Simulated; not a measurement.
# LaOF (P4/nmm): the host for defect calculations

Aim: the runs on the perfect crystal LaOF (P4/nmm) that a defect calculation needs first.

Main program and level: unnamed code; plane-wave PAW DFT, LDA; relaxation of the host's cell and atoms, in the first sound run; inputs show where later runs differ.

### Step 1. The structure

Symmetry: P4/nmm, No. 129, tetragonal system. Conventional cell: a = 4.069 Å, b = 4.069 Å, c = 5.814 Å, α = 90.00°, β = 90.00°, γ = 90.00°. Nearest to La lie 4 O at 2.39 Å and 4 F at 2.62 Å. Nearest to O lie 4 La at 2.39 Å. F has 4 La at 2.62 Å nearest. Farther neighbours and most contacts between anions are not listed.

### Step 2. Host cell relaxation

Lattice and positions are set free, within the symmetry that the program keeps.

Input file cell/input.yaml:

```yaml
crystal:
  lattice:
    - [4.0692441, 0.0, 0.0]
    - [0.0, 4.0692441, 0.0]
    - [0.0, 0.0, 5.8139215]
  atoms:
    - { symbol: La, position: [0.5, 0.0, 0.71570579] }
    - { symbol: La, position: [0.0, 0.5, 0.28429421] }
    - { symbol: O, position: [0.0, 0.0, 0.5] }
    - { symbol: O, position: [0.5, 0.5, 0.5] }
    - { symbol: F, position: [0.5, 0.5, 0.0] }
    - { symbol: F, position: [0.0, 0.0, 0.0] }
basis:
  ecutwfc: 420
  xc_grid: 2
hamiltonian:
  xc: lda
kpoints:
  mp_grid: { grid: [7, 7, 5] }
scf:
  occupations: { method: fixed }
  max_iter: 100
relax:
  f_tol: 0.005
  max_steps: 60
  cell: {}
output:
  forces: true
  stress: true
checkpoint:
  write: "../cell.run"
  compress: false
  write_wavefunctions: false
  write_every: 100000
```

On the command line:

```sh
dft run input.yaml --threads 4 --pin off --max-ram 7536MiB --backend cpu --events-out ev --progress --plain --runs-dir out
```

Numbers of over 12 decimals in the logs are rounded to 6 here.

Log:

```text
[... repeated set-up lines and file paths are left out, and long positions are rounded to six places ...]
Engine: dft, x86_64-unknown-linux-gnu
Pseudopotentials: kind: paw
Pseudopotential: La, paw, valence charge 11, recommended cutoff 420 eV (normal), La.paw
Pseudopotential: O, paw, valence charge 6, recommended cutoff 420 eV (normal), O.paw
Pseudopotential: F, paw, valence charge 7, recommended cutoff 420 eV (normal), F.paw
Functional definition: SPW92
  exchange = slater_x
  correlation = pw_c
Crystal: 6 atoms, lattice volume = 96.271 Å³
Basis set: ecut = 420 eV, 1875 PW (Γ), exchange–correlation on 60×60×80 points (8 copies of the dense FFT grid, shifted against one another)
Bands: 30, of which v1, the nominal top of the filled ones, is band 24 counted from 1 (23 counted from 0)
Symmetry: 16 space group operations
Space group: P4/nmm (ITA 129), of the structure as read, at distance tolerance 4.6e-5 Å
k-points: 30 of 245
Non-local potential: La, projectors of the file, l = 0: 3, l = 1: 2, l = 2: 2, l = 3: 3
Non-local potential: O, projectors of the file, l = 0: 2, l = 1: 2, l = 2: 1
Non-local potential: F, projectors of the file, l = 0: 2, l = 1: 2, l = 2: 1
PAW form: soft (Blöchl's): semilocal exchange-correlation on the pseudo side does not see the compensation charge
PAW frozen core: La, regenerated for the run's functional, and the local potential with it (the file was generated under x = pbe(κ = 0.804, μ = 0.219515), c = pbe(β = 0.066725))
PAW frozen core: O, regenerated for the run's functional, and the local potential with it (the file was generated under x = pbe(κ = 0.804, μ = 0.219515), c = pbe(β = 0.066725))
PAW frozen core: F, regenerated for the run's functional, and the local potential with it (the file was generated under x = pbe(κ = 0.804, μ = 0.219515), c = pbe(β = 0.066725))
PAW one-centre angular grid: La, 590 points (default); XC on 64 Gauss nodes
PAW one-centre angular grid: O, 110 points (default); XC on 64 Gauss nodes
PAW one-centre angular grid: F, 110 points (default); XC on 64 Gauss nodes
Initial density: superposition of atomic densities (neutral atoms: chi_scale 0, normalization atom), corrected by the library's trained network
Initial wavefunctions: pseudopotential atomic-orbital guess
Functional: x = slater, c = lda
SCF iter   1: F=—  HF=-14863.200089 eV  |F-HF|=—  |Δ(HF+E_count)|=         —  Δρ=1.79e-2  dr2=2.64e-1  ethr=1.77e-3  ⟨swp⟩=5.9  Hψ=3566  notcnv=0  defer=81
preconditioner: auto → Resta (q_TF=auto, 2.429 Å⁻¹)  ε∞=4.7  [insulator: Δε(μ)=4.254 eV  Ē_g=13.030 eV  n_scr=20 (ndim 8)  ℏωp=25.1 eV  f_vac=0.076  ε∞_Penn≈4.7]
SCF iter   2: F=—  HF=-14863.143176 eV  |F-HF|=—  |Δ(HF+E_count)|=   5.69e-2  Δρ=6.43e-3  dr2=1.97e-2  ethr=5.49e-4  ⟨swp⟩=4.1  Hψ=2038  notcnv=0  defer=98
SCF iter   3: F=—  HF=-14863.138453 eV  |F-HF|=—  |Δ(HF+E_count)|=   4.72e-3  Δρ=1.98e-3  dr2=2.30e-3  ethr=4.11e-5  ⟨swp⟩=3.6  Hψ=1574  notcnv=0  defer=89
automatic band count: iteration 3 solves 29 bands in place of 30: the levels show a gap, and the empty bands left out lie too high to hold charge; the band table lists the bands solved (type scf.n_extra_bands for more)
SCF iter   4: F=—  HF=-14863.138122 eV  |F-HF|=—  |Δ(HF+E_count)|=   3.30e-4  Δρ=1.01e-3  dr2=7.78e-4  ethr=4.79e-6  ⟨swp⟩=2.2  Hψ=1579  notcnv=0  defer=83
SCF iter   5: F=—  HF=-14863.137953 eV  |F-HF|=—  |Δ(HF+E_count)|=   1.69e-4  Δρ=1.61e-4  dr2=4.31e-5  ethr=1.62e-6  ⟨swp⟩=2.0  Hψ=1540  notcnv=0  defer=54
SCF iter   6: F=—  HF=-14863.137966 eV  |F-HF|=—  |Δ(HF+E_count)|=   1.31e-5  Δρ=5.60e-5  dr2=2.61e-6  ethr=8.98e-8  ⟨swp⟩=2.3  Hψ=1515  notcnv=0  defer=38
SCF iter   7: F=-14863.137967 eV  HF=-14863.137967 eV  |F-HF|=1.06e-7  |Δ(HF+E_count)|=   9.88e-7  Δρ=1.08e-5  dr2=8.31e-8  ethr=2.08e-10  ⟨swp⟩=3.6  Hψ=3813  notcnv=0
SCF 1 converged in 7 iterations: F = -14863.137967 eV  dr2 = 8.31e-8
  greatest PAW one-centre occupation: 0.974 electrons in one spin orbital (limit 2), on the La atom at site 1 (counted from 0), in its partial waves of l = 0
relax step   1: F+E_penalty+E_count = -14863.13796713 eV  Δ(F+E_penalty+E_count) = +0.000e0 eV  max|allowed force component| = 1.053e-1 eV/Å  Δτ_max = 0.0000 Å  P = -5.969 GPa  Ω = 96.271 Å³  (7 SCF iters, dr2 threshold 1.00e-7 eV, accepted)
[... the SCF cycles and remarks between the steps are left out from here to the last step ...]
relax step   2: F+E_penalty+E_count = -14863.08415480 eV  Δ(F+E_penalty+E_count) = +5.381e-2 eV  max|allowed force component| = 2.516e-1 eV/Å  Δτ_max = 0.0425 Å  P = +10.211 GPa  Ω = 85.557 Å³  energy of the carried Pulay correction = +4.813e-2 eV  (8 SCF iters, dr2 threshold 6.00e-7 eV, rejected (line search))
relax step   3: F+E_penalty+E_count = -14863.24262913 eV  Δ(F+E_penalty+E_count) = -1.047e-1 eV  max|allowed force component| = 7.714e-2 eV/Å  Δτ_max = 0.0079 Å  P = -0.582 GPa  Ω = 92.134 Å³  energy of the carried Pulay correction = +1.793e-2 eV  (10 SCF iters, accepted)
relax step   4: F+E_penalty+E_count = -14863.24587162 eV  Δ(F+E_penalty+E_count) = -3.242e-3 eV  max|allowed force component| = 5.979e-2 eV/Å  Δτ_max = 0.0070 Å  P = +0.026 GPa  Ω = 91.607 Å³  energy of the carried Pulay correction = +2.028e-2 eV  (6 SCF iters, dr2 threshold 6.00e-7 eV, accepted)
relax step   5: F+E_penalty+E_count = -14863.24605773 eV  Δ(F+E_penalty+E_count) = -1.861e-4 eV  max|allowed force component| = 8.916e-4 eV/Å  Δτ_max = 0.0022 Å  P = +0.034 GPa  Ω = 91.637 Å³  energy of the carried Pulay correction = +2.014e-2 eV  (4 SCF iters, dr2 threshold 2.23e-7 eV, accepted)
relax step   6: F+E_penalty+E_count = -14863.24593482 eV  Δ(F+E_penalty+E_count) = +1.229e-4 eV  max|allowed force component| = 3.456e-3 eV/Å  Δτ_max = 0.0003 Å  P = -0.003 GPa  Ω = 91.669 Å³  energy of the carried Pulay correction = +2.000e-2 eV  (4 SCF iters, dr2 threshold 2.62e-8 eV, accepted)
relax step   7: F+E_penalty+E_count = -14863.23076968 eV  Δ(F+E_penalty+E_count) = +1.517e-2 eV  max|allowed force component| = 3.711e-3 eV/Å  Δτ_max = 0.0000 Å  P = -0.316 GPa  Ω = 91.669 Å³  stress off target by 3.19e-1 GPa  SCF on the basis re-selected at this cell (its energy is not comparable with the rows above)  (7 SCF iters)
relax step   8: F+E_penalty+E_count = -14863.23195784 eV  Δ(F+E_penalty+E_count) = -1.188e-3 eV  max|allowed force component| = 3.632e-4 eV/Å  Δτ_max = 0.0009 Å  P = -0.005 GPa  Ω = 91.449 Å³  energy of the carried Pulay correction = +9.650e-4 eV  (5 SCF iters, dr2 threshold 2.55e-7 eV, accepted)
iter 1 solved again at ethr=5.59e-9 eV; its pass at ethr=3.10e-3 eV (dr2=2.68e-6 eV) is discarded
SCF iter   1: F=—  HF=-14863.231055 eV  |F-HF|=—  |Δ(HF+E_count)|=         —  Δρ=2.74e-5  dr2=2.10e-7  ethr=5.59e-9  ⟨swp⟩=4.3  Hψ=6685  notcnv=0  defer=120
SCF iter   2: F=—  HF=-14863.231054 eV  |F-HF|=—  |Δ(HF+E_count)|=   2.96e-8  Δρ=1.44e-5  dr2=7.98e-8  ethr=4.38e-10  ⟨swp⟩=1.1  Hψ=859  notcnv=0  defer=120
SCF iter   3: F=—  HF=-14863.231054 eV  |F-HF|=—  |Δ(HF+E_count)|=   1.27e-8  Δρ=2.44e-6  dr2=7.19e-9  ethr=1.66e-10  ⟨swp⟩=3.0  Hψ=1630  notcnv=0  defer=120
SCF iter   4: F=—  HF=-14863.231054 eV  |F-HF|=—  |Δ(HF+E_count)|=   1.59e-9  Δρ=2.43e-6  dr2=3.52e-9  ethr=1.50e-11  ⟨swp⟩=2.0  Hψ=1513  notcnv=0  defer=120
SCF iter   5: F=—  HF=-14863.231054 eV  |F-HF|=—  |Δ(HF+E_count)|=  3.75e-10  Δρ=3.51e-7  dr2=1.15e-10  ethr=7.34e-12  ⟨swp⟩=2.0  Hψ=1513  notcnv=0  defer=120
SCF iter   6: F=—  HF=-14863.231054 eV  |F-HF|=—  |Δ(HF+E_count)|=  1.64e-11  Δρ=3.28e-7  dr2=7.59e-11  ethr=1.00e-12  ⟨swp⟩=4.9  Hψ=3237  notcnv=0
SCF iter   7: F=-14863.231054 eV  HF=-14863.231054 eV  |F-HF|=5.46e-12  |Δ(HF+E_count)|=  1.46e-11  Δρ=2.66e-8  dr2=4.02e-13  ethr=1.00e-12  ⟨swp⟩=4.2  Hψ=2985  notcnv=0
SCF 9 converged in 7 iterations: F = -14863.231054 eV  dr2 = 4.02e-13
relax step   9: F+E_penalty+E_count = -14863.23105449 eV  Δ(F+E_penalty+E_count) = +9.034e-4 eV  max|allowed force component| = 1.615e-4 eV/Å  Δτ_max = 0.0000 Å  P = -0.016 GPa  Ω = 91.449 Å³  stress off target by 1.64e-2 GPa  SCF on the basis re-selected at this cell (its energy is not comparable with the rows above)  (7 SCF iters)
basis re-selected at this cell: Δ(F+E_penalty+E_count) = +9.034e-4 eV, ΔP = -0.011 GPa vs the last step (what re-selecting the basis moved, of the pressure what is left beyond the Pulay correction that the steps carried, after the strain that the cell walked [...]
SCF converged after 7 iterations
Free energy (F): -14863.231054 eV
Harris-Foulkes:  -14863.231054 eV  (|F-HF|=5.46e-12)
Internal energy: -14863.231054 eV  (E = F + TS)
E sigma→0 (E₀):  -14863.231054 eV
Fermi energy:    8.452364 eV
--- Per-component energies (eV) ---
  E_band       = -74.365440
  E_kinetic    = 1149.740676
  E_local      = -2392.628396  (includes V_loc(G=0)·N_el)
  E_nonlocal   = 451.802392
  E_hartree    = 874.535345
  E_xc         = -581.731390
  E_vxc        = -688.447446  (∫ρ·V_xc dr)
  E_paw        = -11158.762600  (= ΣΔE_a)
  E_vpaw       = -343.912292  (= ΣTr[D̂ρ^β])
  E_aug_tail   = 0.008958  (compensation charges beyond the density's cutoff)
  E_ewald      = -3207.261819
  E_core_change = 1.065779  (= ΣΔE_core)
  E_smearing   = -0.000000  (= −TS)
  E_closure    = 0.000000  (closes the sum)
  Σ components = -14863.231054   (vs F -14863.231054, Δ=0.00e0)
--- Forces (eV/Å), atoms counted from 1 ---
  atom   1  La     0.00000000     0.00000000    -0.00016154
  atom   2  La     0.00000000     0.00000000     0.00016154
  atom   3  O      0.00000000     0.00000000     0.00000000
  atom   4  O      0.00000000     0.00000000     0.00000000
  atom   5  F      0.00000000     0.00000000     0.00000000
  atom   6  F      0.00000000     0.00000000     0.00000000
  max |Σ_I F_I| component: 5.55e-17 eV/Å
--- Stress (GPa, compression-positive) ---
       -0.015875       0.000000       0.000000
        0.000000      -0.015875       0.000000
        0.000000       0.000000      -0.016368
  P = ⅓ Tr σ = -0.0160 GPa (-0.160 kbar)
--- Relaxed structure (7 steps of the walk, 6 accepted, 2 SCFs on fresh bases) ---
  F+E_penalty+E_count = -14863.23105449 eV   max|allowed force component| = 1.615e-4 eV/Å   (the final SCF, on the basis selected at the relaxed cell)
  cell:  # Å, volume = 91.4494 Å³
    - [4.001195, 0, 0.0]
    - [0, 4.001195, 0.0]
    - [0.0, 0.0, 5.712177]
  atoms:
    - { symbol: La, position: [0.5, 0, 0.718002] }
    - { symbol: La, position: [0, 0.5, 0.281998] }
    - { symbol: O, position: [0, 0, 0.5] }
    - { symbol: O, position: [0.5, 0.5, 0.5] }
    - { symbol: F, position: [0.5, 0.5, 0.0] }
    - { symbol: F, position: [0, 0, 0.0] }
```

The job ended after 7.2 s (4 threads of Intel Xeon 6975P-C (Granite Rapids), shared host; peak memory 0.52 GiB; 26 s of CPU time).

Step by step:

```tsv
step	energy less that of the first step (eV)	largest force component (eV/Å)	pressure (GPa)	volume (Å³)
1	0.0000	0.1053	-5.97	96.27
2	0.0538	0.2516	10.21	85.56
3	-0.1047	0.0771	-0.58	92.13
4	-0.1079	0.0598	0.03	91.61
5	-0.1081	0.0009	0.03	91.64
6	-0.1080	0.0035	0.00	91.67
7	-0.0928	0.0037	-0.32	91.67
8	-0.0940	0.0004	-0.01	91.45
9*	-0.0931	0.0002	-0.02	91.45
```

Relaxation steps marked * repeat the geometry before them on a plane-wave basis chosen anew for their cell, so energy and pressure can jump there. The log counts 2 steps on a newly chosen plane-wave basis, not all of them marked here; energy and pressure can jump at such steps. Relaxation step 2 was tried and not accepted.

Forces are held to the 16 operations that the run works with; a distortion that breaks them can't arise in this run.

```tsv
conventional cell, symmetrised	before	after	change
a (Å)	4.069	4.001	-1.7 %
b (Å)	4.069	4.001	-1.7 %
c (Å)	5.814	5.712	-1.8 %
volume (Å³/atom)	16.05	15.24	-5.0 %
```

The atoms that moved most (Å, as changes of fractional coordinates times the final cell):

```tsv
atom	dx	dy	dz	length
La2	0.000	0.000	-0.013	0.013
La1	0.000	0.000	0.013	0.013
```

Final coordinates:

```xyz
6
Lattice="4.0012 0.0000 0.0000 0.0000 4.0012 0.0000 0.0000 0.0000 5.7122" Properties=species:S:1:pos:R:3 pbc="T T T"
La    2.0006    0.0000    4.1014
La    0.0000    2.0006    1.6108
O     0.0000    0.0000    2.8561
O     2.0006    2.0006    2.8561
F     2.0006    2.0006    0.0000
F     0.0000    0.0000    0.0000
```

This step gave:

- pressure: -0.01604 GPa

The relaxation ends with a largest force component of 1.6e-4 eV/Å and a pressure of -0.02 GPa.

### Step 3. Primitive cell on a dense mesh

A dense mesh gives the host's converged energy, against which the supercell's sampling is tested.

This step: plane-wave PAW DFT, LDA; single point of the host's primitive cell on a dense mesh.

Input file dense/input.yaml:

```yaml
crystal:
  lattice:
    - [4.0011947853, 0.0, 0.0]
    - [0.0, 4.0011947853, 0.0]
    - [0.0, 0.0, 5.7121769941]
  atoms:
    - { symbol: La, position: [0.5, 0.0, 0.7180017732] }
    - { symbol: La, position: [0.0, 0.5, 0.2819982268] }
    - { symbol: O, position: [0.0, 0.0, 0.5] }
    - { symbol: O, position: [0.5, 0.5, 0.5] }
    - { symbol: F, position: [0.5, 0.5, 0.0] }
    - { symbol: F, position: [0.0, 0.0, 0.0] }
basis:
  ecutwfc: 420
  xc_grid: 2
hamiltonian:
  xc: lda
kpoints:
  mp_grid: { grid: [7, 7, 5] }
scf:
  occupations: { method: fermi_dirac, width: 0.01 }
  max_iter: 80
```

Log:

```text
[...]
Crystal: 6 atoms, lattice volume = 91.449 Å³
Basis set: ecut = 420 eV, 1803 PW (Γ), exchange–correlation on 54×54×80 points (8 copies of the dense FFT grid, shifted against one another)
Bands: 30, of which v1, the nominal top of the filled ones, is band 24 counted from 1 (23 counted from 0)
Symmetry: 16 space group operations
[...]
k-points: 30 of 245
[...]
SCF iter   1: F=—  HF=-14863.291895 eV  |F-HF|=—  |Δ(HF+E_count)|=         —  Δρ=1.80e-2  dr2=2.53e-1  ethr=1.77e-3  ⟨swp⟩=7.0  Hψ=4099  notcnv=0
[...]
SCF iter   7: F=-14863.231054 eV  HF=-14863.231054 eV  |F-HF|=8.18e-8  |Δ(HF+E_count)|=   8.77e-7  Δρ=9.49e-6  dr2=5.68e-8  ethr=2.08e-10  ⟨swp⟩=2.0  Hψ=2563  notcnv=0
SCF 1 converged in 7 iterations: F = -14863.231054 eV  dr2 = 5.68e-8
[...]
SCF converged after 7 iterations
Free energy (F): -14863.231054 eV
[...]
Internal energy: -14863.231054 eV  (E = F + TS)
E sigma→0 (E₀):  -14863.231054 eV
Fermi energy:    10.740475 eV
[...]
```

It took 0.77 s on 4 threads; peak memory 0.47 GiB; 2.5 s of CPU time.

In the SCF lines HF is the Harris–Foulkes energy and dr2 the Hartree energy of the density residual, in eV; the loop may stop once dr2 is under the threshold and the program's other checks hold. Hψ counts applications of the Hamiltonian.

### Step 4. Self-consistent run

This step: plane-wave PAW DFT, LDA; single point of the defect-free supercell, a test of its k-points.

System of this step: LaOF (P4/nmm). Symmetry: P4/nmm, No. 129, tetragonal system. Conventional cell: a = 4.001 Å, b = 4.001 Å, c = 5.712 Å, α = 90.00°, β = 90.00°, γ = 90.00°. Nearest to La lie 4 O at 2.36 Å and 4 F at 2.57 Å. O has 4 La at 2.36 Å nearest. Nearest to F lie 4 La at 2.57 Å. Farther neighbours and most contacts between anions are not listed.

Input file pristine.sampling/input.yaml:

```yaml
crystal:
  lattice:
    - [-4.0011947853, 4.0011947853, 5.7121769941]
    - [4.0011947853, -4.0011947853, 5.7121769941]
    - [4.0011947853, 4.0011947853, -5.7121769941]
  atoms:
    - { symbol: La, position: [0.3590008866, 0.1090008866, 0.75] }
    - { symbol: La, position: [0.3590008866, 0.6090008866, 0.25] }
    - { symbol: La, position: [0.8590008866, 0.1090008866, 0.25] }
    - { symbol: La, position: [0.8590008866, 0.6090008866, 0.75] }
    - { symbol: La, position: [0.3909991134, 0.1409991134, 0.25] }
    - { symbol: La, position: [0.3909991134, 0.6409991134, 0.75] }
    - { symbol: La, position: [0.8909991134, 0.1409991134, 0.75] }
    - { symbol: La, position: [0.8909991134, 0.6409991134, 0.25] }
    - { symbol: O, position: [0.25, 0.25, 0.0] }
    - { symbol: O, position: [0.25, 0.75, 0.5] }
    - { symbol: O, position: [0.75, 0.25, 0.5] }
    - { symbol: O, position: [0.75, 0.75, 0.0] }
    - { symbol: O, position: [0.0, 0.0, 0.5] }
    - { symbol: O, position: [0.0, 0.5, 0.0] }
    - { symbol: O, position: [0.5, 0.0, 0.0] }
    - { symbol: O, position: [0.5, 0.5, 0.5] }
    - { symbol: F, position: [0.25, 0.25, 0.5] }
    - { symbol: F, position: [0.25, 0.75, 0.0] }
    - { symbol: F, position: [0.75, 0.25, 0.0] }
    - { symbol: F, position: [0.75, 0.75, 0.5] }
    - { symbol: F, position: [0.0, 0.0, 0.0] }
    - { symbol: F, position: [0.0, 0.5, 0.5] }
    - { symbol: F, position: [0.5, 0.0, 0.5] }
    - { symbol: F, position: [0.5, 0.5, 0.0] }
basis:
  ecutwfc: 420
  xc_grid: 2
hamiltonian:
  xc: lda
kpoints:
  mp_grid: { grid: [1, 1, 1] }
scf:
  occupations: { method: fermi_dirac, width: 0.01 }
  max_iter: 80
```

Log:

```text
[...]
Crystal: 24 atoms, lattice volume = 365.798 Å³
Basis set: ecut = 420 eV, 7183 PW (Γ), exchange–correlation on 108×108×108 points (8 copies of the dense FFT grid, shifted against one another)
Bands: 120, of which v1, the nominal top of the filled ones, is band 96 counted from 1 (95 counted from 0)
Symmetry: 64 space group operations
[...]
k-points: 1
[...]
SCF iter   1: F=—  HF=-59451.470869 eV  |F-HF|=—  |Δ(HF+E_count)|=         —  Δρ=1.41e-2  dr2=5.81e-1  ethr=1.77e-3  ⟨swp⟩=10.0  Hψ=492  notcnv=0
[...]
SCF iter   7: F=-59451.328144 eV  HF=-59451.328144 eV  |F-HF|=1.79e-7  |Δ(HF+E_count)|=   3.82e-6  Δρ=7.36e-6  dr2=2.53e-7  ethr=1.91e-10  ⟨swp⟩=2.0  Hψ=367  notcnv=0
SCF 1 converged in 7 iterations: F = -59451.328144 eV  dr2 = 2.53e-7
[...]
SCF converged after 7 iterations
Free energy (F): -59451.328144 eV
[...]
Internal energy: -59451.328144 eV  (E = F + TS)
E sigma→0 (E₀):  -59451.328144 eV
Fermi energy:    10.711002 eV
[...]
```

Run time: 0.59 s. Hardware: 4 threads; peak memory 0.49 GiB.

Numbers from this step:

```
energy over dense mesh : 0.06650 eV/atom
```

(Part 1 of 2 ends here.)

[Logs are printed without paths, hosts, clocks, repeated set-up lines and the standing remarks that a program may print on its own settings, such as how far it seeks lower states.]

[Hosts, paths, dates, database ids (printed as entryN), source tags and the programs' standing remarks are cut or masked in the printed files.]

[Runs of the host that timed out are not shown.]

[For some hosts the program warned that the k-mesh of the response run may be too coarse for force constants and the static dielectric constant; such warnings are not always shown.]
